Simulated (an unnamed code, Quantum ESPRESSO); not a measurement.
# NaCl (Fm-3m): what a setting does to the phonons, part 6 of 6

Which settings are enough for the phonons of NaCl (Fm-3m)?

Quantum ESPRESSO 7.5; DFT PBEsol, scalar-relativistic, plane waves, GBRV ultrasoft pseudopotentials.

So far. Step 7 (Modes along a direction of q (1 0 0)): The field moves one mode, from 167 to 255 cm⁻¹; the others stay. Step 19 (The series together: k divisions): The modes lie up to 33.7 cm⁻¹ from the reference run of the series, and 0.00 cm⁻¹ in the run next to it.

The database entry behind the starting cell differs from later determinations by our own check (an axis about 0.4 % short against later determinations), so it need not match the best structure at ambient conditions.

## Step 30: Cross-check with the unnamed code

The same cell goes through another code, with its own cutoff. The potentials differ. Its k mesh is centred on Γ.

This step: DFT PBEsol, scalar-relativistic, plane waves, PseudoDojo norm-conserving pseudopotentials (unnamed code).

File input.yaml:

```yaml
crystal:
  lattice:
    - [-2.805004129, 0.0, 2.805004129]
    - [0.0, 2.805004129, 2.805004129]
    - [-2.805004129, 2.805004129, 0.0]
  atoms:
    - { symbol: Na, position: [0.0, 0.0, 0.0] }
    - { symbol: Cl, position: [0.5, 0.5, 0.5] }
kpoints:
  mp_grid: { grid: [8, 8, 8] }
hamiltonian:
  xc: pbesol
  pseudopotentials: { kind: nc, accuracy: standard }
scf:
  occupations: { method: fixed }
output:
  eigenvalues: true
phonons:
  method: dfpt
  dielectric: true
  rigid_motions: translations
```

Launch:

```sh
$ dft run input.yaml --threads 2 --pin off --max-ram 4096MiB --backend cpu --events-out ev --progress --plain --runs-dir out
```

Numbers of over 12 decimals in the logs are rounded to 6 here.

Output:

```text
Engine: dft, x86_64-unknown-linux-gnu
Pseudopotentials: kind: nc
Pseudopotential: Na, nc, valence charge 9, recommended cutoff 1197.300995 eV (normal), Na.nc.paw (PseudoDojo's, or run here from an input of PseudoDojo's; its table is named by hamiltonian.pseudopotentials.accuracy)
Pseudopotential: Cl, nc, valence charge 7, recommended cutoff 789.130201 eV (normal), Cl.nc.paw (PseudoDojo's, or run here from an input of PseudoDojo's; its table is named by hamiltonian.pseudopotentials.accuracy)
Functional definition: PBEsol
  exchange = pbesol_x
  correlation = pbesol_c
Crystal: 2 atoms, lattice volume = 44.140 Å³
Basis set: ecut = 1197.300995 eV, 4111 PW (Γ), exchange–correlation on 90×90×90 points (8 copies of the dense FFT grid, shifted against one another)
Bands: 12, of which v1, the nominal top of the filled ones, is band 8 counted from 1 (7 counted from 0)
Symmetry: 48 space group operations
k-points: 59 of 512 (irreducible under 8 space group operations, time reversal used)
Non-local potential: Na, projectors of the file, l = 0: 2, l = 1: 2
Non-local potential: Cl, projectors of the file, l = 0: 2, l = 1: 2, l = 2: 2
Initial density: superposition of atomic densities (chi_scale 0.1, normalization cell, long waves kept (reshape's long-wave potential 0.00 eV rms))
Initial wavefunctions: pseudopotential atomic-orbital guess
Functional: x = pbesol(κ = 0.804, μ = 0.123457), c = pbesol(β = 0.046)
SCF iter   1: F=—  HF=-1691.640465 eV  |F-HF|=—  |Δ(HF+E_count)|=         —  Δρ=8.67e-2  dr2=2.31e0  ethr=3.10e-3  ⟨swp⟩=5.0  Hψ=3876  notcnv=0  defer=63
preconditioner: auto → none  [insulator: Δε(μ)=3.854 eV  Ē_g=12.636 eV  n_scr=14 (ndim 8)  ℏωp=15.8 eV  f_vac=0.000  ε∞_Penn≈2.6]
SCF iter   2: F=—  HF=-1690.504898 eV  |F-HF|=—  |Δ(HF+E_count)|=    1.14e0  Δρ=1.71e-2  dr2=1.19e-1  ethr=3.10e-3  ⟨swp⟩=3.0  Hψ=2052  notcnv=0  defer=61
SCF iter   3: F=—  HF=-1690.464277 eV  |F-HF|=—  |Δ(HF+E_count)|=   4.06e-2  Δρ=8.33e-3  dr2=1.27e-2  ethr=7.44e-4  ⟨swp⟩=2.9  Hψ=1293  notcnv=0  defer=114
SCF iter   4: F=—  HF=-1690.462914 eV  |F-HF|=—  |Δ(HF+E_count)|=   1.36e-3  Δρ=2.04e-3  dr2=1.04e-3  ethr=7.92e-5  ⟨swp⟩=3.5  Hψ=1148  notcnv=0  defer=115
SCF iter   5: F=—  HF=-1690.463192 eV  |F-HF|=—  |Δ(HF+E_count)|=   2.78e-4  Δρ=2.24e-4  dr2=1.61e-5  ethr=6.49e-6  ⟨swp⟩=2.0  Hψ=1059  notcnv=0  defer=114
SCF iter   6: F=—  HF=-1690.463201 eV  |F-HF|=—  |Δ(HF+E_count)|=   8.71e-6  Δρ=3.67e-5  dr2=6.25e-7  ethr=1.00e-7  ⟨swp⟩=2.1  Hψ=1040  notcnv=0  defer=114
SCF iter   7: F=—  HF=-1690.463153 eV  |F-HF|=—  |Δ(HF+E_count)|=   4.71e-5  Δρ=6.23e-6  dr2=1.21e-8  ethr=3.91e-9  ⟨swp⟩=2.4  Hψ=971  notcnv=0  defer=69
SCF iter   8: F=-1690.463153 eV  HF=-1690.463153 eV  |F-HF|=6.32e-11  |Δ(HF+E_count)|=   2.14e-9  Δρ=8.01e-7  dr2=9.79e-11  ethr=1.00e-12  ⟨swp⟩=10.3  Hψ=6098  notcnv=0
SCF 1 converged in 8 iterations: F = -1690.463153 eV  dr2 = 9.79e-11
DFPT response loops at Γ: preconditioner auto → none (the input reference at scf.mixing.eps_inf says where Resta's filter doesn't serve); β = 0.50; Broyden in place of MSR1
SCF converged after 8 iterations
Free energy (F): -1690.463153 eV
Harris-Foulkes:  -1690.463153 eV  (|F-HF|=6.32e-11)
Internal energy: -1690.463153 eV  (E = F + TS)
E sigma→0 (E₀):  -1690.463153 eV
Fermi energy:    1.124496 eV
--- Per-component energies (eV) ---
  E_band       = -233.074436
  E_kinetic    = 909.158250
  E_local      = -1568.746425  (includes V_loc(G=0)·N_el)
  E_nonlocal   = -342.659095
  E_hartree    = 558.838712
  E_xc         = -305.896162
  E_vxc        = -348.504839  (∫ρ·V_xc dr)
  E_ewald      = -941.158433
  E_smearing   = -0.000000  (= −TS)
  E_closure    = 0.000000  (closes the sum)
  Σ components = -1690.463153   (vs F -1690.463153, Δ=0.00e0)
--- Band table (eV; the first three rows and the last of 59) ---
  k-point 0: bands = [... 4 lower, -11.5520, 1.1245, 1.1245, 1.1245, 6.1199, 12.0537, 12.0537, 12.0537]
  k-point 1: bands = [... 4 lower, -11.5021, 0.7349, 1.0817, 1.0817, 6.6299, 11.5116, 12.2478, 12.2478]
  k-point 2: bands = [... 4 lower, -11.3782, -0.0276, 0.9818, 0.9818, 7.6045, 10.9812, 12.3469, 12.3469]
  k-point 58: bands = [... 4 lower, -11.1433, -0.6205, 0.4998, 0.4998, 8.5834, 8.9767, 12.3653, 15.8884]
--- Phonons (Γ-DFPT): 2 representative perturbations + reference, on 59 of 512 k-points (Σ response iterations 6) ---
  k mesh reduced under 8 symmetry operations, with k and −k counted as one. Each operation leaves every solved perturbation unchanged. A smaller set is not considered because the run solves the response to a homogeneous field
  ASR residual: 1.166e-2 → 0.000e0 eV/Å²; symmetrization residual: 1.227e-5 eV/Å²
  ASR residual per site (eV/Å²): 1.17e-2 2.88e-4
  Γ frequencies (cm⁻¹): 0.00 0.00 0.00 165.16 165.16 165.16
  ε∞ (high-frequency dielectric tensor):
        2.568648     0.000000     0.000000
        0.000000     2.568648     0.000000
        0.000000    -0.000000     2.568648
  ε⁰ (static dielectric tensor: ions relaxed, cell fixed):
        6.077194     0.000000     0.000000
        0.000000     6.077194     0.000000
       -0.000000    -0.000000     6.077194
  ε⁰ − ε∞ (ionic part):
        3.508546     0.000000    -0.000000
        0.000000     3.508546     0.000000
       -0.000000     0.000000     3.508546
  softest optical mode at Γ: 165.16 cm⁻¹; the repairs (sum rule, projections) moved no ω² at Γ by more than (11.78 cm⁻¹)²
  Born effective charges Z* (e; rows j = field, columns β = displacement):
    site 0:
         1.09418   -0.00000   -0.00000
         0.00000    1.09418    0.00000
         0.00000    0.00000    1.09418
    site 1:
        -1.09418    0.00000    0.00000
        -0.00000   -1.09418    0.00000
         0.00000   -0.00000   -1.09418
  Z* charge neutrality: 1.399e-4 e pre-enforcement
  k-mesh period / interband length: 31.7 Å / 1.31 Å = 24.22 at k = (0.0000, 0.0000, 0.0000), direct gap 4.995 eV — 14 or more, which is no proof of convergence
  optical modes at Γ without the LO–TO term, one row a degenerate level:
      ω (cm⁻¹)  modes    IR ((D/Å)²/amu)
        165.16      3             5.9418
  optical modes at Γ + LO–TO along q̂ = [1.0000, 0.0000, 0.0000]:
      ω (cm⁻¹)  modes    IR ((D/Å)²/amu)
        165.16      2             3.9612
        254.04      1             1.9806
  optical modes at Γ + LO–TO along q̂ = [0.0000, 1.0000, 0.0000]:
      ω (cm⁻¹)  modes    IR ((D/Å)²/amu)
        165.16      2             3.9612
        254.04      1             1.9806
  optical modes at Γ + LO–TO along q̂ = [0.0000, 0.0000, 1.0000]:
      ω (cm⁻¹)  modes    IR ((D/Å)²/amu)
        165.16      2             3.9612
        254.04      1             1.9806
```

Run time: 19 s. Hardware: 2 threads of Intel Xeon Platinum 8488C (Sapphire Rapids), shared host; peak memory 0.84 GiB.

Read from the output:

| Property | Result |
| --- | --- |
| gap on the k-mesh | 4.995 eV |
| volume per atom | 22.07 Å³ |
| sum-rule residual before enforcement | 0.01166 eV/Å² |
| miss of the charge sum rule | 1.40e-4 e |
| highest optical zone-centre mode (no LO-TO term) | 165.2 cm⁻¹ |
| lowest optical zone-centre mode | 165.2 cm⁻¹ |
| largest Born charge in size (third of the trace) | 1.094 e |
| mean static dielectric constant | 6.077 |
| highest mode moved by the LO-TO term | 254.0 cm⁻¹ |

Transverse modes. Lines of the infrared spectrum (strongest = 100):

| position (cm⁻¹) | label | IR intensity ((D/Å)²/amu), degenerate modes summed, relative |
| --- | --- | --- |
| 165 | T1u | 100 |

## Step 31: The two compared: QE GBRV and the unnamed code, PseudoDojo

Numbers from this step:

```
root-mean-square difference : 1.66 cm⁻¹
largest difference          : 1.66 cm⁻¹
```

Frequencies side by side, by row:

| q (reciprocal lattice) | mode | QE GBRV (cm⁻¹) | unnamed code, PseudoDojo (cm⁻¹) |
| --- | --- | --- | --- |
| 0 0 0 | 1 | 0 | 0 |
| 0 0 0 | 2 | 0 | 0 |
| 0 0 0 | 3 | 0 | 0 |
| 0 0 0 | 4 | 166.8 | 165.2 |
| 0 0 0 | 5 | 166.8 | 165.2 |
| 0 0 0 | 6 | 166.8 | 165.2 |

The two runs side by side. Further quantities:

| quantity | QE GBRV | unnamed code, PseudoDojo |
| --- | --- | --- |
| mean ε∞ | 2.569 | 2.569 |
| largest Born charge in size (e; the first before, the second after the charge sum rule) | 1.095 | 1.094 |
| summed IR intensity ((D/Å)²/amu) | 5.95 | 5.942 |

At the zone centre the largest difference (acoustic modes at Γ apart) is 1.0 % of the highest mode.

## Step 32: Outcome

| Property | Result |
| --- | --- |
| space group after relaxation | Fm-3m |
| volume per atom | 22.1 Å³ |
| gap on the k-mesh | 4.99 eV |
| highest optical zone-centre mode (no LO-TO term) | 166.8 cm⁻¹ |
| highest mode moved by the LO-TO term | 255.2 cm⁻¹ |
| mean high-frequency dielectric constant | 2.57 |
| largest Born charge in size (third of the trace) | 1.09 e |
| mean static dielectric constant | 6.01 |
| imaginary optical modes at the zone centre (no q mesh in this session from this program) | none |
| shift between the two tightest values of k divisions | 0 cm⁻¹ |
| largest difference from the unnamed code, PseudoDojo | 1.66 cm⁻¹ |

In words: Over the series in V/V0 the highest listed mode runs from 201.6 to 230.9 cm⁻¹. The step to the tightest k divisions moves no mode (acoustic ones at Γ apart) by more than 0.05 cm⁻¹, and from k divisions 4 on these modes hold within 1 cm⁻¹ of the tightest run. Over the series in k divisions the highest listed mode runs from 215.1 to 215.9 cm⁻¹. At the PBEsol level the optical modes of NaCl (Fm-3m) at the zone centre (no LO-TO term) lie at 167 cm⁻¹. Along the directions run, the highest mode that the macroscopic field moves lies at 255 cm⁻¹. Lattice motion raises the mean dielectric constant from 2.569 to 6.013. The Born charge of Na is 1.095 e against a formal charge of +1, close to the ionic value. The Lyddane-Sachs-Teller relation holds: (ωLO/ωTO)² is 2.34 and ε₀/ε∞ is 2.34. QE GBRV and the unnamed code, PseudoDojo differ by 1.7 cm⁻¹ in the root mean square and by 1.7 cm⁻¹ at most, 1.0 % of the highest mode compared (acoustic modes at Γ left out); the two use different potentials, and the cell was not relaxed for the second set. These are harmonic frequencies at zero temperature: anharmonic shifts and linewidths and thermal expansion are left out.

[Host names and launcher messages were left out of these logs when they were recorded.]

[Logs are printed without paths, hosts, clocks, repeated set-up lines and the standing remarks that a program may print on its own settings, such as how far it seeks lower states.]

[Hosts, paths, dates, database ids (printed as entryN), source tags and the programs' standing remarks are cut or masked in the printed files.]
